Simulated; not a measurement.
# Sr2Cu3O5 (Immm): ballistic conductance

Is Sr2Cu3O5 (Immm) a good ballistic conductor along one low-index direction?

Calculated with an electronic-structure code; plane-wave DFT, PBE, PAW files; ballistic transport by layer matching (Landauer), zero bias.

**1. The starting structure**

The structure is orthorhombic, space group Immm (No. 71). The conventional cell has a = 3.460 Å, b = 3.952 Å, c = 18.699 Å, α = 90.00°, β = 90.00°, γ = 90.00°. Nearest to Sr lie 8 O at 2.63 to 2.74 Å. Cu has 4 O at 1.94 to 1.98 Å nearest. Nearest to Cu lie 5 O at 1.98 to 2.16 Å. Nearest to O lie 2 Cu at 1.94 to 2.02 Å and 4 Sr at 2.63 Å. Nearest to O lie 2 Cu at 1.98 Å and 4 Sr at 2.63 Å. Nearest to O lie 4 Cu at 1.98 to 2.16 Å and 2 Sr at 2.74 Å. Farther neighbours and most contacts between anions are not listed.

**2. The bulk crystal**

A single point of the primitive cell comes first: the pressure and the density of states show where the cell and the Fermi level stand.

File input.yaml:

```yaml
crystal:
  lattice:
    - [-1.729867, 1.97581, 9.349472]
    - [1.729867, -1.97581, 9.349472]
    - [1.729867, 1.97581, -9.349472]
  atoms:
    - { symbol: Sr, position: [0.394225, 0.394225, 0.0] }
    - { symbol: Sr, position: [0.605775, 0.605775, 0.0] }
    - { symbol: Cu, position: [0.0, 0.0, 0.0] }
    - { symbol: Cu, position: [0.787938, 0.787938, 0.0] }
    - { symbol: Cu, position: [0.212062, 0.212062, 0.0] }
    - { symbol: O, position: [0.103833, 0.103833, 0.0] }
    - { symbol: O, position: [0.896167, 0.896167, 0.0] }
    - { symbol: O, position: [0.5, 0.0, 0.5] }
    - { symbol: O, position: [0.280824, 0.780824, 0.5] }
    - { symbol: O, position: [0.719176, 0.219176, 0.5] }
hamiltonian:
  xc: pbe
scf:
  occupations: { method: fermi_dirac, width: 0.1 }
kpoints:
  mp_grid: { grid: [16, 16, 16] }
output:
  dos: { projected: false, e_range: [-8, 6], de: 0.05 }
  forces: true
  stress: true
  write_potential: true
  write_density: true
  volumetric_format: npy
  elf: true
```

Launch:

```
> dft run input.yaml --threads 2 --pin off --max-ram 4096MiB --backend cpu --events-out ev --progress --plain --runs-dir out
```

Numbers of over 12 decimals in the logs are rounded to 6 here.

What it wrote:

```text
basis.fft_grid_basis auto: the FFT boxes are laid along the combinations [[1, -1, 0], [0, 1, 0], [0, 1, 1]] of the cell's own vectors, 5.252, 9.711 and 3.460 Å long. The dense box has 36×72×24 points. Along the cell's own vectors, as sized, it would have 72×72×72, 6.00 times as many. Of the 8 symmetry operations that the crystal satisfies within crystal.symmetry.tolerance (time reversal apart; of a slab, those that k [...]
Engine: dft, aarch64-unknown-linux-gnu
Pseudopotentials: kind: paw
Pseudopotential: Sr, paw, valence charge 10, recommended cutoff 420 eV (normal), Sr.paw
Pseudopotential: Cu, paw, valence charge 19, recommended cutoff 420 eV (normal), Cu.paw
Pseudopotential: O, paw, valence charge 6, recommended cutoff 420 eV (normal), O.paw
Functional definition: PBE
  parameter kappa = 0.804
  parameter beta = 0.066725
  exchange = pbe_x(kappa = kappa, mu = beta*pi^2/3)
  correlation = pbe_c(beta = beta)
Crystal: 10 atoms, lattice volume = 127.822 Å³
Basis set: ecut = 420 eV, 2509 PW (Γ), FFT grids on a1−a2, a2, a2+a3, exchange–correlation on 72×144×48 points (8 copies of the dense FFT grid, shifted against one another)
Bands: 65, of which v1, the nominal top of the filled ones, is band 54 counted from 1 (53 counted from 0)
Symmetry: 8 space group operations
Space group: Immm (ITA 71), of the structure as read, at distance tolerance 5.0e-5 Å
k-points: 621 of 4096
Non-local potential: Sr, projectors of the file, l = 0: 3, l = 1: 2, l = 2: 2
Non-local potential: Cu, projectors of the file, l = 0: 3, l = 1: 2, l = 2: 3, l = 3: 1
Non-local potential: O, projectors of the file, l = 0: 2, l = 1: 2, l = 2: 1
PAW form: soft (Blöchl's): semilocal exchange-correlation on the pseudo side does not see the compensation charge
PAW one-centre angular grid: Sr, 110 points (default); XC on 64 Gauss nodes
PAW one-centre angular grid: Cu, 590 points (default); XC on 64 Gauss nodes
PAW one-centre angular grid: O, 110 points (default); XC on 64 Gauss nodes
Initial density: superposition of atomic densities (neutral atoms: chi_scale 0, normalization atom), corrected by the library's trained network
Initial wavefunctions: pseudopotential atomic-orbital guess
Functional: x = pbe(κ = 0.804, μ = 0.219515), c = pbe(β = 0.066725)
SCF iter   1: F=—  HF=-29803.106307 eV  |F-HF|=—  |Δ(HF+E_count)|=         —  Δρ=7.99e-3  dr2=1.65e-1  ethr=1.77e-3  ⟨swp⟩=7.4  Hψ=171594  notcnv=0  defer=585
preconditioner: auto → LDOS  [metal: Δε(μ)=0.003 eV  Ē_g=12.006 eV  σ=0.100 eV  W_gap=0.01  n_scr=42 (ndim 8)  ℏωp=29.2 eV  f_vac=0.010  D(μ)=4.79/eV (n_scr^D=42)  β→1.0]
SCF iter   2: F=—  HF=-29803.110873 eV  |F-HF|=—  |Δ(HF+E_count)|=   4.57e-3  Δρ=4.30e-3  dr2=2.39e-2  ethr=1.54e-4  ⟨swp⟩=1.5  Hψ=48735  notcnv=0  defer=857
SCF iter   3: F=—  HF=-29803.107319 eV  |F-HF|=—  |Δ(HF+E_count)|=   3.55e-3  Δρ=1.88e-3  dr2=4.05e-3  ethr=2.23e-5  ⟨swp⟩=2.0  Hψ=60680  notcnv=0  defer=857
SCF iter   4: F=—  HF=-29803.107129 eV  |F-HF|=—  |Δ(HF+E_count)|=   1.90e-4  Δρ=1.22e-3  dr2=1.51e-3  ethr=3.79e-6  ⟨swp⟩=2.0  Hψ=70584  notcnv=0  defer=857
SCF iter   5: F=—  HF=-29803.106970 eV  |F-HF|=—  |Δ(HF+E_count)|=   1.59e-4  Δρ=5.94e-4  dr2=3.97e-4  ethr=1.42e-6  ⟨swp⟩=2.0  Hψ=48552  notcnv=0  defer=857
SCF iter   6: F=—  HF=-29803.106974 eV  |F-HF|=—  |Δ(HF+E_count)|=   4.36e-6  Δρ=3.15e-4  dr2=1.18e-4  ethr=3.71e-7  ⟨swp⟩=2.6  Hψ=63935  notcnv=0  defer=857
SCF iter   7: F=—  HF=-29803.106974 eV  |F-HF|=—  |Δ(HF+E_count)|=   5.40e-7  Δρ=2.63e-4  dr2=6.80e-5  ethr=1.10e-7  ⟨swp⟩=2.2  Hψ=54635  notcnv=0  defer=857
SCF iter   8: F=—  HF=-29803.106955 eV  |F-HF|=—  |Δ(HF+E_count)|=   1.83e-5  Δρ=7.32e-5  dr2=5.50e-6  ethr=6.36e-8  ⟨swp⟩=2.0  Hψ=44105  notcnv=0  defer=849
SCF iter   9: F=—  HF=-29803.106955 eV  |F-HF|=—  |Δ(HF+E_count)|=   6.24e-7  Δρ=1.76e-5  dr2=2.75e-7  ethr=5.14e-9  ⟨swp⟩=2.1  Hψ=50426  notcnv=0  defer=849
SCF iter  10: F=-29803.106955 eV  HF=-29803.106955 eV  |F-HF|=8.53e-9  |Δ(HF+E_count)|=   2.18e-9  Δρ=3.47e-6  dr2=1.20e-8  ethr=9.35e-11  ⟨swp⟩=15.9  Hψ=310949  notcnv=0
SCF 1 converged in 10 iterations: F = -29803.106955 eV  dr2 = 1.20e-8
  greatest PAW one-centre occupation: 1.000 electrons in one spin orbital (limit 2), on the Cu atom at site 4 (counted from 0), in its partial waves of l = 0
SCF converged after 10 iterations
Free energy (F): -29803.106955 eV
Harris-Foulkes:  -29803.106955 eV  (|F-HF|=8.53e-9)
Internal energy: -29802.953153 eV  (E = F + TS)
E sigma→0 (E₀):  -29803.030054 eV
Entropy (-TS):   -0.153802 eV (-15.380 meV/atom)
Fermi energy:    10.477300 eV
--- Per-component energies (eV) ---
  E_band       = -1454.142741
  E_kinetic    = 2257.527254
  E_local      = -19251.025925  (includes V_loc(G=0)·N_el)
  E_nonlocal   = 1820.295529
  E_hartree    = 8235.342932
  E_xc         = -983.366531
  E_vxc        = -1140.440138  (∫ρ·V_xc dr)
  E_paw        = -11166.124750  (= ΣΔE_a)
  E_vpaw       = -1611.201779  (= ΣTr[D̂ρ^β])
  E_aug_tail   = 0.013102  (compensation charges beyond the density's cutoff)
  E_ewald      = -10715.614764
  E_smearing   = -0.153802  (= −TS)
  E_closure    = 0.000000  (closes the sum)
  Σ components = -29803.106955   (vs F -29803.106955, Δ=0.00e0)
--- Forces (eV/Å), atoms counted from 1 ---
  atom   1  Sr     0.00000000     0.00000000     0.01735740
  atom   2  Sr     0.00000000     0.00000000    -0.01735740
  atom   3  Cu     0.00000000     0.00000000    -0.00000000
  atom   4  Cu     0.00000000     0.00000000    -0.03826736
  atom   5  Cu     0.00000000     0.00000000     0.03826736
  atom   6  O      0.00000000     0.00000000    -0.01082126
  atom   7  O      0.00000000     0.00000000     0.01082126
  atom   8  O      0.00000000     0.00000000     0.00000000
  atom   9  O      0.00000000     0.00000000     0.01332313
  atom  10  O      0.00000000     0.00000000    -0.01332313
  max |Σ_I F_I| component: 5.20e-18 eV/Å
--- Stress (GPa, compression-positive) ---
        0.045279       0.000000       0.000000
        0.000000       0.466748       0.000000
        0.000000       0.000000       0.313410
  P = ⅓ Tr σ = 0.2751 GPa (2.751 kbar)
--- Band table (eV; the first three rows and the last of 621) ---
  k-point 0: bands = [... 50 lower, 9.5341, 9.7316, 10.0013, 10.0799, 10.2610, 12.0562, 14.1373, 14.5112, ... 7 higher]
  k-point 1: bands = [... 50 lower, 9.7129, 9.7310, 9.9428, 10.1041, 10.2317, 12.2575, 14.2872, 14.6253, ... 7 higher]
  k-point 2: bands = [... 50 lower, 9.7154, 9.8273, 10.1161, 10.1519, 10.2380, 12.7653, 14.6958, 14.8705, ... 7 higher]
  k-point 620: bands = [... 50 lower, 9.5053, 9.6624, 9.8727, 9.8848, 10.3341, 12.7474, 13.0666, 15.2432, ... 7 higher]
```

Run time: 3.7 min. Hardware: 2 threads of Arm Neoverse V2, shared host; peak memory 2.9 GiB; 7.4 min of CPU time.

This run has no spin polarisation although its electron count is odd.

This step gave:

| Item | Value |
| --- | --- |
| free energy | -29803.1070 eV |
| energy at zero smearing | -29803.0301 eV |
| Fermi energy | 10.48 eV |
| pressure | 0.2751 GPa |

The density of states has structure finer than the step of the table below, so its rows give means over 0.25 eV, whole bins alone (the curve runs from -8 to 5.6 eV). Peaks (eV: height): -4.500: 13.4, -4.400: 16.7, -2.850: 14.1, -2.050: 16.3, -1.650: 19.4, -1.300: 19.6, -1.100: 19.6.

Cut short of the highest computed levels, where the bands run out. Density of states against energy, zero at the Fermi level; means over each step:

```csv
energy (eV),density of states (states/eV a cell)
-6.75,0
-6.50,1.33
-6.25,3.23
-6.00,2.54
-5.75,3.83
-5.50,3.80
-5.25,3.97
-5.00,6.71
-4.75,8.21
-4.50,12.0
-4.25,13.5
-4.00,9.65
-3.75,8.75
-3.50,8.82
-3.25,6.26
-3.00,6.52
-2.75,6.26
-2.50,9.17
-2.25,10.5
-2.00,13.8
-1.75,14.5
-1.50,15.9
-1.25,17.3
-1.00,15.6
-0.75,9.09
-0.50,7.55
-0.25,7.37
0.00,4.45
0.25,2.68
0.50,1.92
0.75,1.54
1.00,0.946
1.25,1.55
1.50,0.785
1.75,0.0894
2.00,0.342
2.25,0.616
2.50,0.719
2.75,0.850
3.00,1.03
3.25,1.32
3.50,1.75
3.75,1.31
4.00,1.13
4.25,1.43
4.50,2.50
4.75,2.36
5.00,3.45
5.25,3.98
```

Electrostatic potential energy in the ac plane of the conventional cell at fractional y = 0.000, with atoms of Sr and Cu and O within 0.2 Å of it. With pseudopotentials it is smooth inside the atoms' cores, unlike the true potential.

Ten even steps from '0' (-76 eV) to '9' (14 eV), each cell a mean:
```
45689999999764
78999999999987
35799999999864
88999999999998
44689999999754
44689999999754
99998644579999
99999887899999
34689999998754
00168999998400
66899999999876
99999755679999
99999766789999
45689999999864
00168999998400
56789999999876
99999866789999
88998654579998
34579999999743
55789999999865
78999999999987
35799999999864
78999999999988
34589999999754
```
Columns run along a (3.5 Å; values clipped at the 3rd and 97th percentile), rows up along c (18.7 Å), edges of the conventional cell, whose origin can differ from the input's. Atoms in or near the plane, at fractional coordinates: Sr at (0.00, 0.39), Sr at (0.00, 0.61), Cu at (0.00, 0.00), Cu at (0.00, 0.79), Cu at (0.00, 0.21), O at (0.00, 0.10), O at (0.00, 0.90), O at (0.50, 0.50), O at (0.50, 0.28), O at (0.50, 0.72).

Valence density in the ac plane of the conventional cell at fractional y = 0.000, with atoms of Sr and Cu and O within 0.2 Å of it. It is the smooth field of the valence electrons, not physical close to the nuclei.

Values in e/Å³, 24 rows by 14 columns, each cell a mean:
```
17 10  3  1  0  0  0  0  0  0  0  1  5 13
 2  1  1  0  0  0  0  0  0  0  0  0  1  2
 6  5  2  1  0  0  0  0  0  0  0  1  3  5
 1  1  0  0  0  0  0  0  0  0  0  0  1  1
26 14  3  1  0  0  0  0  0  0  0  1  6 18
23 13  3  1  0  1  1  1  1  0  0  1  6 17
 0  0  0  0  1  3  5  6  5  2  1  0  0  0
 0  0  0  0  0  1  2  2  1  1  0  0  0  0
 2  2  1  1  0  0  0  0  0  0  0  1  1  2
 2  2  2  1  0  0  0  0  0  0  1  2  3  2
 1  1  1  0  0  0  0  0  0  0  0  0  1  1
 0  0  0  0  1  3  4  5  4  2  1  0  0  0
 0  0  0  0  1  2  3  4  3  1  1  0  0  0
 2  1  1  1  0  0  0  0  0  0  0  1  1  2
 2  2  2  1  0  0  0  0  0  0  1  2  3  2
 1  1  1  0  0  0  0  0  0  0  0  1  1  1
 0  0  0  0  1  2  3  3  3  1  0  0  0  0
 1  1  0  0  1  3  5  5  4  2  1  0  0  1
36 19  4  1  0  0  0  0  0  0  0  2  9 25
13  7  2  1  0  0  0  0  0  0  0  1  4  9
 2  1  1  0  0  0  0  0  0  0  0  0  1  2
 6  5  2  1  0  0  0  0  0  0  0  1  3  5
 1  1  1  0  0  0  0  0  0  0  0  0  1  1
31 17  4  1  0  0  0  0  0  0  0  1  8 22
```
Columns run along a (3.5 Å), rows up along c (18.7 Å), edges of the conventional cell, whose origin can differ from the input's. Atoms in or near the plane, at fractional coordinates: Sr at (0.00, 0.39), Sr at (0.00, 0.61), Cu at (0.00, 0.00), Cu at (0.00, 0.79), Cu at (0.00, 0.21), O at (0.00, 0.10), O at (0.00, 0.90), O at (0.50, 0.50), O at (0.50, 0.28), O at (0.50, 0.72).

ELF in the ac plane of the conventional cell at fractional y = 0.000, with atoms of Sr and Cu and O within 0.2 Å of it. It is the smooth field of the valence electrons, not physical close to the nuclei.

Ten even steps from '0' (0.02) to '9' (0.83), each cell a mean:
```
53221110111234
66653100024566
68986200147997
44432100013444
64211110111235
64212567642135
11258976897411
11135788874211
88863111114788
36996100037985
77532345432467
01368987898520
11257988986411
88752233223578
36996100038984
87642123212577
00147888886310
11247987886311
75211345421136
43211100011123
66653100024566
57986200147997
55432100013445
75322110112235
```
Columns run along a (3.5 Å), rows up along c (18.7 Å), edges of the conventional cell, whose origin can differ from the input's. Atoms in or near the plane, at fractional coordinates: Sr at (0.00, 0.39), Sr at (0.00, 0.61), Cu at (0.00, 0.00), Cu at (0.00, 0.79), Cu at (0.00, 0.21), O at (0.00, 0.10), O at (0.00, 0.90), O at (0.50, 0.50), O at (0.50, 0.28), O at (0.50, 0.72).

The pressure of 0.28 GPa shows that this functional would expand the cell, by an amount that the stiffness sets; the lattice is kept as given.

(Part 1 of 2 ends here.)

[Logs are printed without paths, hosts, clocks, repeated set-up lines and the standing remarks that a program may print on its own settings, such as how far it seeks lower states.]

[Hosts, paths, dates, database ids (printed as entryN), source tags and the programs' standing remarks are cut or masked in the printed files.]
